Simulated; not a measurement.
# Charge state +1 of H_F in CsHgF3 (Pm-3m)

Wanted: the geometry of H_F at charge +1 in CsHgF3 (Pm-3m), and the states that it brings. We take a cell of 40 host atoms with 1 F taken out and 1 H put in.

Main program and level: unnamed code; plane-wave PAW DFT, PBEsol; relaxation and single points of a defect supercell at fixed charge in a uniform background.

## 1. Starting point

The cell holds 40 atoms: 8 Cs, 8 Hg, 23 F and 1 H. Its edges and angles: a = 9.143 Å, b = 9.143 Å, c = 9.143 Å, α = 90.0°, β = 90.0°, γ = 90.0°. It derives from CsHgF3 (space group Pm-3m). Nearest the centre at fractional (0.250, 0.500, 0.250): H15 at 0.00 Å, Hg2 at 2.29 Å, Hg12 at 2.29 Å, F13 at 3.23 Å, F9 at 3.23 Å, F3 at 3.23 Å, F4 at 3.23 Å, F14 at 3.23 Å. The cell carries charge +1.

As a file:

```xyz
40
Lattice="9.1429 0.0000 0.0000 0.0000 9.1429 0.0000 0.0000 0.0000 9.1429" Properties=species:S:1:pos:R:3 pbc="T T T"
Cs    0.0000    0.0000    0.0000
Hg    2.2857    2.2857    2.2857
F     0.0000    2.2857    2.2857
F     2.2857    2.2857    0.0000
F     2.2857    0.0000    2.2857
Cs    0.0000    0.0000    4.5715
Hg    2.2857    2.2857    6.8572
F     0.0000    2.2857    6.8572
F     2.2857    2.2857    4.5715
F     2.2857    0.0000    6.8572
Cs    0.0000    4.5715    0.0000
Hg    2.2857    6.8572    2.2857
F     0.0000    6.8572    2.2857
F     2.2857    6.8572    0.0000
H     2.2857    4.5715    2.2857
Cs    0.0000    4.5715    4.5715
Hg    2.2857    6.8572    6.8572
F     0.0000    6.8572    6.8572
F     2.2857    6.8572    4.5715
F     2.2857    4.5715    6.8572
Cs    4.5715    0.0000    0.0000
Hg    6.8572    2.2857    2.2857
F     4.5715    2.2857    2.2857
F     6.8572    2.2857    0.0000
F     6.8572    0.0000    2.2857
Cs    4.5715    0.0000    4.5715
Hg    6.8572    2.2857    6.8572
F     4.5715    2.2857    6.8572
F     6.8572    2.2857    4.5715
F     6.8572    0.0000    6.8572
Cs    4.5715    4.5715    0.0000
Hg    6.8572    6.8572    2.2857
F     4.5715    6.8572    2.2857
F     6.8572    6.8572    0.0000
F     6.8572    4.5715    2.2857
Cs    4.5715    4.5715    4.5715
Hg    6.8572    6.8572    6.8572
F     4.5715    6.8572    6.8572
F     6.8572    6.8572    4.5715
F     6.8572    4.5715    6.8572
```

The host's dielectric constants go in as inputs: 3.33 for the electrons alone, 15.26 with the ions, computed on the host (DFPT, PBEsol).

The cell's shortest repeat is 9.1 Å.

The run is spin-polarised, with the moment locked to 1 μB.

## 2. Geometry, PBEsol

Random displacements of about 0.05 Å break the site symmetry at the start, so that the relaxation can reach a distorted minimum if there is one. Forces are taken at the zone centre alone. The cell holds 1 electron fewer than the neutral one, with a uniform background that keeps it neutral on the whole. The electron count is odd, so at least one spin is unpaired; this run locks the moment at 1 μB.

A first try with fixed occupations did not converge (60 cycles in all, 29 s). This run has a Fermi–Dirac width of 0.01 eV.

Input file qp1_M1.relax_smeared/input.yaml:

```yaml
crystal:
  lattice:
    - [4.57145785, 0.0, 0.0]
    - [0.0, 4.57145785, 0.0]
    - [0.0, 0.0, 4.57145785]
  atoms:
    - { symbol: Cs, position: [0.0, 0.0, 0.0] }
    - { symbol: Hg, position: [0.5, 0.5, 0.5] }
    - { symbol: F, position: [0.0, 0.5, 0.5] }
    - { symbol: F, position: [0.5, 0.5, 0.0] }
    - { symbol: F, position: [0.5, 0.0, 0.5] }
  supercell: [2, 2, 2]
  defects: [{ substitution: { at: 14, symbol: H } }]
total_charge: 1
basis:
  ecutwfc: 420
  xc_grid: 2
hamiltonian:
  xc: pbesol
kpoints:
  mp_grid: { grid: [1, 1, 1] }
magnetization:
  spin_polarized: true
  initial_magnetization: 1
  spin_locking: { lock_magnetization: hard }
scf:
  occupations: { method: fermi_dirac, width: 0.01 }
  max_iter: 60
output:
  forces: true
  charged_corrections: { epsilon: 3.33, static_epsilon: 15.26 }
relax:
  f_tol: 0.02
  max_steps: 80
  random_displacement: { amplitude: 0.05, seed: 6805 }
checkpoint:
  write: "../qp1_M1.relax_smeared.run"
  compress: false
  write_wavefunctions: true
  write_every: 100000
```

Run with:

```bash
$ dft run input.yaml --threads 4 --pin off --max-ram 6594MiB --backend cpu --events-out ev --progress --plain --runs-dir out
```

Numbers of over 12 decimals in the logs are rounded to 6 here.

Log:

```text
[... repeated set-up lines and file paths are left out, and long positions are rounded to six places ...]
Engine: dft, aarch64-unknown-linux-gnu
Pseudopotentials: kind: paw
Pseudopotential: Cs, paw, valence charge 9, recommended cutoff 420 eV (normal), Cs.paw
Pseudopotential: Hg, paw, valence charge 20, recommended cutoff 420 eV (normal), Hg.paw
Pseudopotential: F, paw, valence charge 7, recommended cutoff 420 eV (normal), F.paw
Pseudopotential: H, paw, valence charge 1, recommended cutoff 420 eV (normal), H.paw
Functional definition: PBEsol
  exchange = pbesol_x
  correlation = pbesol_c
Crystal: 40 atoms, lattice volume = 764.283 Å³
Basis set: ecut = 420 eV, 14939 PW (Γ), exchange–correlation on 128×128×128 points (8 copies of the dense FFT grid, shifted against one another)
Bands: 237, of which v1, the nominal top of the filled ones, is band 197 counted from 1 (196 counted from 0)
Symmetry: 1 space group operations
k-points: 1
Non-local potential: Cs, projectors of the file, l = 0: 3, l = 1: 2, l = 2: 2, l = 3: 2
Non-local potential: Hg, projectors of the file, l = 0: 3, l = 1: 2, l = 2: 2, l = 3: 1
Non-local potential: F, projectors of the file, l = 0: 2, l = 1: 2, l = 2: 1
Non-local potential: H, projectors of the file, l = 0: 2, l = 1: 1
PAW form: soft (Blöchl's): semilocal exchange-correlation on the pseudo side does not see the compensation charge
PAW frozen core: Cs, regenerated for the run's functional, and the local potential with it (the file was generated under x = pbe(κ = 0.804, μ = 0.219515), c = pbe(β = 0.066725))
PAW frozen core: Hg, regenerated for the run's functional, and the local potential with it (the file was generated under x = pbe(κ = 0.804, μ = 0.219515), c = pbe(β = 0.066725))
PAW frozen core: F, regenerated for the run's functional, and the local potential with it (the file was generated under x = pbe(κ = 0.804, μ = 0.219515), c = pbe(β = 0.066725))
PAW one-centre angular grid: Cs, 194 points (default); XC on 64 Gauss nodes
PAW one-centre angular grid: Hg, 590 points (default); XC on 64 Gauss nodes
PAW one-centre angular grid: F, 110 points (default); XC on 64 Gauss nodes
PAW one-centre angular grid: H, 110 points (default); XC on 64 Gauss nodes
Initial density: superposition of atomic densities (chi_scale 0.1, normalization cell, long waves kept (reshape's long-wave potential 0.25 eV rms))
Starting moments: Σ|m| = 1 μB on 40 of 40 sites
Initial wavefunctions: pseudopotential atomic-orbital guess
Functional: x = pbesol(κ = 0.804, μ = 0.123457), c = pbesol(β = 0.046)
SCF iter   1: F=—  HF=-172548.513094 eV  |F-HF|=—  |Δ(HF+E_count)|=         —  Δρ=1.06e-1 (↑1.03e-1 ↓1.06e-1)  dr2=3.08e2  dr2_m=1.08e-1  M=1.000 μB ∫|m|=1.094 μB  β_m=0.30  ethr=3.10e-3  ⟨swp⟩=6.0  Hψ=1768  notcnv=0  defer=44
preconditioner: auto → Resta (q_TF=auto, 2.442 Å⁻¹)  ε∞=4.4  [insulator: Δε(μ)=0.054 eV  Ē_g=13.267 eV  σ=0.010 eV  W_gap=0.87  n_scr=178 (ndim 8)  ℏωp=24.4 eV  f_vac=0.027  D(μ)=11.88/eV (n_scr^D=56)  ε∞_Penn≈4.4]
spin=Collinear: Resta preconditioning applied to the charge; magnetization (m = ρ↑ − ρ↓) channel mixes plain (no charge-response kernel on spin).
SCF iter   2: F=—  HF=-172482.940212 eV  |F-HF|=—  |Δ(HF+E_count)|=    6.56e1  Δρ=2.84e-2 (↑2.56e-2 ↓2.84e-2)  dr2=2.73e1  dr2_m=1.06e-1  M=1.000 μB ∫|m|=1.108 μB  β_m=0.34  ethr=3.10e-3  ⟨swp⟩=4.0  Hψ=1098  notcnv=0  defer=66
SCF iter   3: F=—  HF=-172476.868489 eV  |F-HF|=—  |Δ(HF+E_count)|=    6.07e0  Δρ=1.54e-2 (↑1.32e-2 ↓1.54e-2)  dr2=8.13e0  dr2_m=7.97e-2  M=1.000 μB ∫|m|=1.140 μB  β_m=0.43  ethr=3.10e-3  ⟨swp⟩=3.0  Hψ=758  notcnv=0  defer=66
SCF iter   4: F=—  HF=-172475.352025 eV  |F-HF|=—  |Δ(HF+E_count)|=    1.52e0  Δρ=1.29e-2 (↑7.43e-3 ↓1.29e-2)  dr2=3.85e0  dr2_m=1.25e-1  M=1.000 μB ∫|m|=1.210 μB  β_m=0.47  ethr=2.07e-3  ⟨swp⟩=2.5  Hψ=783  notcnv=0  defer=66
SCF iter   5: F=—  HF=-172474.831157 eV  |F-HF|=—  |Δ(HF+E_count)|=   5.21e-1  Δρ=1.21e-2 (↑3.64e-3 ↓1.21e-2)  dr2=2.40e0  dr2_m=1.85e-1  M=1.000 μB ∫|m|=1.234 μB  β_m=0.46  ethr=9.80e-4  ⟨swp⟩=4.0  Hψ=705  notcnv=0  defer=66
SCF iter   6: F=—  HF=-172474.620488 eV  |F-HF|=—  |Δ(HF+E_count)|=   2.11e-1  Δρ=7.53e-3 (↑2.87e-3 ↓7.53e-3)  dr2=8.71e-1  dr2_m=6.70e-2  M=1.000 μB ∫|m|=1.195 μB  β_m=0.45  ethr=6.10e-4  ⟨swp⟩=2.0  Hψ=560  notcnv=0  defer=66
SCF iter   7: F=—  HF=-172474.563438 eV  |F-HF|=—  |Δ(HF+E_count)|=   5.70e-2  Δρ=9.13e-3 (↑1.91e-3 ↓9.13e-3)  dr2=1.03e0  dr2_m=1.19e-1  M=1.000 μB ∫|m|=1.212 μB  β_m=0.37  ethr=2.22e-4  ⟨swp⟩=3.0  Hψ=530  notcnv=0  defer=66
SCF iter   8: F=—  HF=-172474.494691 eV  |F-HF|=—  |Δ(HF+E_count)|=   6.87e-2  Δρ=5.50e-3 (↑1.33e-3 ↓5.50e-3)  dr2=4.49e-1  dr2_m=4.20e-2  M=1.000 μB ∫|m|=1.185 μB  β_m=0.35  ethr=2.22e-4  ⟨swp⟩=2.0  Hψ=558  notcnv=0  defer=66
SCF iter   9: F=—  HF=-172474.482068 eV  |F-HF|=—  |Δ(HF+E_count)|=   1.26e-2  Δρ=3.14e-3 (↑8.91e-4 ↓3.14e-3)  dr2=1.12e-1  dr2_m=1.65e-2  M=1.000 μB ∫|m|=1.178 μB  β_m=0.42  ethr=1.14e-4  ⟨swp⟩=3.0  Hψ=425  notcnv=0  defer=66
SCF iter  10: F=—  HF=-172474.483648 eV  |F-HF|=—  |Δ(HF+E_count)|=   1.58e-3  Δρ=3.10e-3 (↑5.56e-4 ↓3.10e-3)  dr2=1.35e-1  dr2_m=1.64e-2  M=1.000 μB ∫|m|=1.173 μB  β_m=0.40  ethr=2.85e-5  ⟨swp⟩=3.0  Hψ=430  notcnv=0  defer=66
SCF iter  11: F=—  HF=-172474.484118 eV  |F-HF|=—  |Δ(HF+E_count)|=   4.70e-4  Δρ=3.39e-3 (↑4.35e-4 ↓3.39e-3)  dr2=1.48e-1  dr2_m=1.84e-2  M=1.000 μB ∫|m|=1.171 μB  β_m=0.33  ethr=2.85e-5  ⟨swp⟩=3.0  Hψ=496  notcnv=0  defer=66
SCF iter  12: F=—  HF=-172474.482348 eV  |F-HF|=—  |Δ(HF+E_count)|=   1.77e-3  Δρ=1.81e-3 (↑2.95e-4 ↓1.81e-3)  dr2=4.40e-2  dr2_m=5.25e-3  M=1.000 μB ∫|m|=1.167 μB  β_m=0.34  ethr=2.85e-5  ⟨swp⟩=1.0  Hψ=408  notcnv=0  defer=66
SCF iter  13: F=—  HF=-172474.481944 eV  |F-HF|=—  |Δ(HF+E_count)|=   4.04e-4  Δρ=1.64e-3 (↑1.19e-4 ↓1.64e-3)  dr2=3.75e-2  dr2_m=4.57e-3  M=1.000 μB ∫|m|=1.166 μB  β_m=0.26  ethr=1.12e-5  ⟨swp⟩=3.0  Hψ=421  notcnv=0  defer=66
SCF iter  14: F=—  HF=-172474.481324 eV  |F-HF|=—  |Δ(HF+E_count)|=   6.20e-4  Δρ=3.13e-4 (↑7.53e-5 ↓3.13e-4)  dr2=1.25e-3  dr2_m=1.65e-4  M=1.000 μB ∫|m|=1.164 μB  β_m=0.42  ethr=9.55e-6  ⟨swp⟩=1.0  Hψ=408  notcnv=0  defer=66
SCF iter  15: F=—  HF=-172474.482888 eV  |F-HF|=—  |Δ(HF+E_count)|=   1.56e-3  Δρ=5.49e-4 (↑4.20e-5 ↓5.49e-4)  dr2=3.46e-3  dr2_m=4.96e-4  M=1.000 μB ∫|m|=1.164 μB  β_m=0.42  ethr=3.18e-7  ⟨swp⟩=2.0  Hψ=624  notcnv=0  defer=66
SCF iter  16: F=—  HF=-172474.482814 eV  |F-HF|=—  |Δ(HF+E_count)|=   7.37e-5  Δρ=1.56e-4 (↑2.36e-5 ↓1.56e-4)  dr2=2.73e-4  dr2_m=4.10e-5  M=1.000 μB ∫|m|=1.164 μB  β_m=0.52  ethr=3.18e-7  ⟨swp⟩=1.0  Hψ=408  notcnv=0  defer=66
[...]
NSCF: frozen V_eff on 1 k-points
the band table was solved once a step of the walk had ended and its energy, with any forces and stress, was formed, with the checks that follow a solve (1845 applications of the Hamiltonian). They found nothing against the state; [...]
SCF converged after 19 iterations
Stability checked in part: among states of this total moment the steps that led to this state did not find it unstable. No probe was made; neither looks for a lower state of another moment (fixed_total_moment; see scf.lower_state_search)
Magnetization: 1.0000 μB (197.0000 up, 196.0000 down)
Absolute magnetization: 1.1678 μB (∫|ρ↑−ρ↓|, with the PAW one-centre terms)
Spin contamination: 0.0011 ħ² per cell (⟨S²⟩ above its minimum at these occupations)
Per-site moments (μB) at R_I (Å): [(-0.000368197, 1.321117), (0.00459895, 0.908030), (0.00306082, 0.908056), [... 37 left out ...]
Free energy (F): -172475.663067 eV
Harris-Foulkes:  -172475.663067 eV  (|F-HF|=2.04e-9)
Internal energy: -172475.645401 eV  (E = F + TS)
E sigma→0 (E₀):  -172475.654234 eV
Entropy (-TS):   -0.017666 eV (-0.442 meV/atom)
Fermi energy:    5.559705 (↑ 6.302795, ↓ 5.559697) eV
--- Per-component energies (eV) ---
  E_band       = -4914.843614
  E_kinetic    = 10681.061207
  E_local      = -46066.268974  (includes V_loc(G=0)·N_el)
  E_nonlocal   = 2581.288032
  E_hartree    = 19262.084421
  E_xc         = -4930.207841
  E_vxc        = -5419.934360  (∫ρ·V_xc dr)
  E_paw        = -122718.048936  (= ΣΔE_a)
  E_vpaw       = -5215.210525  (= ΣTr[D̂ρ^β])
  E_aug_tail   = 0.052294  (compensation charges beyond the density's cutoff)
  E_ewald      = -31290.364277
  E_core_change = 4.758671  (= ΣΔE_core)
  E_smearing   = -0.017666  (= −TS)
  E_closure    = 0.000000  (closes the sum)
  E_deformation_potential = 13.917444  (in the stress; not in F)
  Σ components = -172475.663067   (vs F -172475.663067, Δ=0.00e0)
--- Forces (eV/Å), atoms counted from 1 ---
  atom   1  Cs     0.00137366    -0.00171029     0.00082791
  atom   2  Hg     0.00067010    -0.00659321    -0.00080872
  atom   3  F     -0.00680545     0.00453360     0.00016457
  atom   4  F      0.00015252     0.00345744    -0.00800391
  atom   5  F      0.00000347    -0.01399094     0.00085950
  atom   6  Cs     0.00036365    -0.00145780    -0.00095480
  atom   7  Hg    -0.00047108    -0.01074697     0.00099289
  atom   8  F      0.00020026     0.00153454    -0.00007906
  atom   9  F      0.00028888     0.00334918     0.00823903
  atom  10  F      0.00000256     0.00061914    -0.00041529
  atom  11  Cs    -0.00021616     0.00054852    -0.00093112
  atom  12  Hg     0.00077660     0.00373607    -0.00497547
  atom  13  F      0.00211519    -0.00478746     0.00042284
  atom  14  F     -0.00022286    -0.00580035     0.00259697
  atom  15  H      0.00013459     0.01405984    -0.00071170
  atom  16  Cs    -0.00047493     0.00018979     0.00081444
  atom  17  Hg    -0.00144168     0.01173224     0.00434897
  atom  18  F      0.00457093    -0.00077338    -0.00016592
  atom  19  F     -0.00019640    -0.00404170    -0.00191102
  atom  20  F      0.00013410     0.00321307    -0.00041875
  atom  21  Cs    -0.00138510    -0.00170196     0.00108931
  atom  22  Hg    -0.00044201    -0.01046802    -0.00132070
  atom  23  F      0.00661910     0.00426902     0.00021289
  atom  24  F      0.00005492     0.00081053    -0.00420374
  atom  25  F      0.00004415    -0.00067222     0.00024975
  atom  26  Cs    -0.00044480    -0.00131162    -0.00123670
  atom  27  Hg     0.00011034    -0.00967423     0.00106303
  atom  28  F     -0.00058119     0.00143575    -0.00005500
  atom  29  F      0.00007012     0.00090556     0.00354969
  atom  30  F      0.00012295     0.00325461     0.00001403
  atom  31  Cs     0.00035168     0.00056782    -0.00065846
  atom  32  Hg    -0.00022185     0.01200673    -0.00040236
  atom  33  F     -0.00256317    -0.00512479     0.00043567
  atom  34  F     -0.00020995    -0.00141743     0.00376058
  atom  35  F     -0.00000295     0.00349629     0.00040944
  atom  36  Cs     0.00058584     0.00031242     0.00038838
  atom  37  Hg     0.00027072     0.00839713     0.00063817
  atom  38  F     -0.00318510    -0.00094034    -0.00022545
  atom  39  F     -0.00019552    -0.00148163    -0.00355288
  atom  40  F      0.00004278     0.00028231    -0.00004834
  max |Σ_I F_I| component: 1.73e-5 eV/Å
--- Charged-cell corrections in eV (Makov–Payne, q = +1.000 e, ε = 15.260) ---
  F (periodic)     = -172475.663067  (uncorrected; the corrections below are reported, never added to it)
  E_corr1          = +0.146416  (monopole, q²α_M/2εL)
  F Makov-Payne    = -172475.516652  (F + E_corr1; no measured alignment; for a localised charge, not one spread in a band: unchecked)
  no potential alignment in this run, which stands beside a crystal: run the host's input off dft write-host-input, and read the two finished runs by dft place-levels (neither reads a slab, a wire or a sheet, whose cell leaves a vacuum)
--- Band table (eV) ---
  k-point 0 ↑: bands = ["-107.8736", "-107.3819", "-107.3813", "-107.2377", [... 229 left out ...] "14.5638", "14.6412", "14.6418", "14.7252"]
  k-point 0 ↓: bands = ["-107.8633", "-107.3365", "-107.3356", "-107.2343", [... 229 left out ...] "14.5683", "14.6430", "14.6436", "14.7297"]
--- Relaxed structure (9 steps of the walk, 8 accepted, 0 SCFs on fresh bases) ---
  F+E_penalty+E_count = -172475.66306733 eV   max|allowed force component| = 1.406e-2 eV/Å
  atoms:
    - { symbol: Cs, position: [-0.001708, 0.001054, -0.002741] }
    - { symbol: Hg, position: [0.250297, 0.251510, 0.249234] }
    - { symbol: F, position: [0.009591, 0.257135, 0.249232] }
    - { symbol: F, position: [0.250299, 0.257398, 0.008538] }
    - { symbol: F, position: [0.250302, -0.041006, 0.249195] }
    - { symbol: Cs, position: [-0.001667, 0.001058, 0.501211] }
    - { symbol: Hg, position: [0.250325, 0.249528, 0.749224] }
    - { symbol: F, position: [-0.000604, 0.248417, 0.749234] }
    - { symbol: F, position: [0.250273, 0.257441, 0.489925] }
    - { symbol: F, position: [0.250331, 0.012258, 0.749195] }
    - { symbol: Cs, position: [-0.009119, 0.496357, -0.010140] }
    - { symbol: Hg, position: [0.250302, 0.734218, 0.249309] }
    - { symbol: F, position: [-0.021380, 0.745481, 0.249204] }
    - { symbol: F, position: [0.250339, 0.745615, -0.022520] }
    - { symbol: H, position: [0.250300, 0.558459, 0.249381] }
    - { symbol: Cs, position: [-0.009128, 0.496360, 0.508624] }
    - { symbol: Hg, position: [0.250337, 0.749009, 0.749201] }
    - { symbol: F, position: [-0.005759, 0.748771, 0.749202] }
    - { symbol: F, position: [0.250342, 0.745430, 0.520945] }
    - { symbol: F, position: [0.250309, 0.486568, 0.749284] }
    - { symbol: Cs, position: [0.502341, 0.001058, -0.002748] }
    - { symbol: Hg, position: [0.750307, 0.249509, 0.249256] }
    - { symbol: F, position: [0.491008, 0.257197, 0.249239] }
    - { symbol: F, position: [0.750306, 0.248516, -0.001434] }
    - { symbol: F, position: [0.750304, 0.012129, 0.249230] }
    - { symbol: Cs, position: [0.502308, 0.001046, 0.501220] }
    - { symbol: Hg, position: [0.750322, 0.247111, 0.749236] }
    - { symbol: F, position: [0.501249, 0.248442, 0.749224] }
    - { symbol: F, position: [0.750308, 0.248501, 0.499926] }
    - { symbol: F, position: [0.750300, 0.003036, 0.749208] }
    - { symbol: Cs, position: [0.509738, 0.496359, -0.010141] }
    - { symbol: Hg, position: [0.750318, 0.749011, 0.249212] }
    - { symbol: F, position: [0.522017, 0.745524, 0.249199] }
    - { symbol: F, position: [0.750339, 0.748859, -0.006845] }
    - { symbol: F, position: [0.750313, 0.486675, 0.249211] }
    - { symbol: Cs, position: [0.509745, 0.496350, 0.508641] }
    - { symbol: Hg, position: [0.750318, 0.749813, 0.749205] }
    - { symbol: F, position: [0.506391, 0.748787, 0.749213] }
    - { symbol: F, position: [0.750329, 0.748862, 0.505257] }
    - { symbol: F, position: [0.750313, 0.493401, 0.749233] }
```

Run time: 2.4 min. Hardware: 4 threads of Arm Neoverse V2, shared host; peak memory 1.4 GiB; 9.3 min of CPU time.

Relaxation path:

```csv
step,energy less that of the first step (eV),largest force component (eV/Å)
1,0.0000,1.2021
2,-0.4466,0.7996
3,-0.6837,0.7810
4,-1.0221,1.4147
5,-0.9620,3.3531
6,-1.1574,0.3312
7,-1.1758,0.0639
8,-1.1795,0.0690
9,-1.1802,0.0141
```

Relaxation step 5 was tried and not accepted.

The atoms that moved most (Å, from the sites as typed, ahead of the random displacement, the mean shift of all atoms taken out):

```csv
atom,dx,dy,dz,length
H15,0.000,0.539,0.001,0.539
F5,0.000,-0.371,0.000,0.371
F14,0.000,-0.036,-0.199,0.202
F19,0.000,-0.038,0.199,0.202
F33,0.198,-0.037,0.000,0.202
F13,-0.198,-0.037,0.000,0.202
Hg12,0.000,-0.140,0.001,0.140
Cs36,0.086,-0.029,0.086,0.125
```

The relaxed structure:

```xyz
40
Lattice="9.1429 0.0000 0.0000 0.0000 9.1429 0.0000 0.0000 0.0000 9.1429" Properties=species:S:1:pos:R:3 pbc="T T T"
Cs   -0.0156    0.0096   -0.0251
Hg    2.2884    2.2995    2.2787
F     0.0877    2.3510    2.2787
F     2.2885    2.3534    0.0781
F     2.2885   -0.3749    2.2784
Cs   -0.0152    0.0097    4.5825
Hg    2.2887    2.2814    6.8501
F    -0.0055    2.2713    6.8502
F     2.2882    2.3538    4.4793
F     2.2888    0.1121    6.8498
Cs   -0.0834    4.5382   -0.0927
Hg    2.2885    6.7129    2.2794
F    -0.1955    6.8159    2.2785
F     2.2888    6.8171   -0.2059
H     2.2885    5.1059    2.2801
Cs   -0.0835    4.5382    4.6503
Hg    2.2888    6.8481    6.8499
F    -0.0527    6.8459    6.8499
F     2.2889    6.8154    4.7630
F     2.2886    4.4486    6.8506
Cs    4.5929    0.0097   -0.0251
Hg    6.8600    2.2812    2.2789
F     4.4892    2.3515    2.2788
F     6.8600    2.2722   -0.0131
F     6.8600    0.1109    2.2787
Cs    4.5926    0.0096    4.5826
Hg    6.8601    2.2593    6.8502
F     4.5829    2.2715    6.8501
F     6.8600    2.2720    4.5708
F     6.8599    0.0278    6.8499
Cs    4.6605    4.5382   -0.0927
Hg    6.8601    6.8481    2.2785
F     4.7728    6.8163    2.2784
F     6.8603    6.8468   -0.0626
F     6.8600    4.4496    2.2785
Cs    4.6606    4.5381    4.6505
Hg    6.8601    6.8555    6.8499
F     4.6299    6.8461    6.8500
F     6.8602    6.8468    4.6195
F     6.8601    4.5111    6.8502
```

The largest force component ends at 0.0141 eV/Å, within the tolerance of 0.02 eV/Å. The energy fell by 1.18 eV, counted from the randomly displaced start.

Neighbours of H15 at the end:

```csv
atom,distance (Å)
Hg12,1.607
Hg2,2.806
F19,3.014
F13,3.016
F33,3.016
F14,3.018
Cs16,3.401
Cs36,3.401
Cs11,3.403
Cs31,3.403
```

(Continued in part 2 of 2.)

[Logs are printed without paths, hosts, clocks, repeated set-up lines and the standing remarks that a program may print on its own settings, such as how far it seeks lower states.]

[Hosts, paths, dates, database ids (printed as entryN), source tags and the programs' standing remarks are cut or masked in the printed files.]

[A defect's name tells the site on which it was built; relaxed atoms can leave that site.]

[For some hosts the program warned that the k-mesh of the response run may be too coarse for force constants and the static dielectric constant; such warnings are not shown here.]
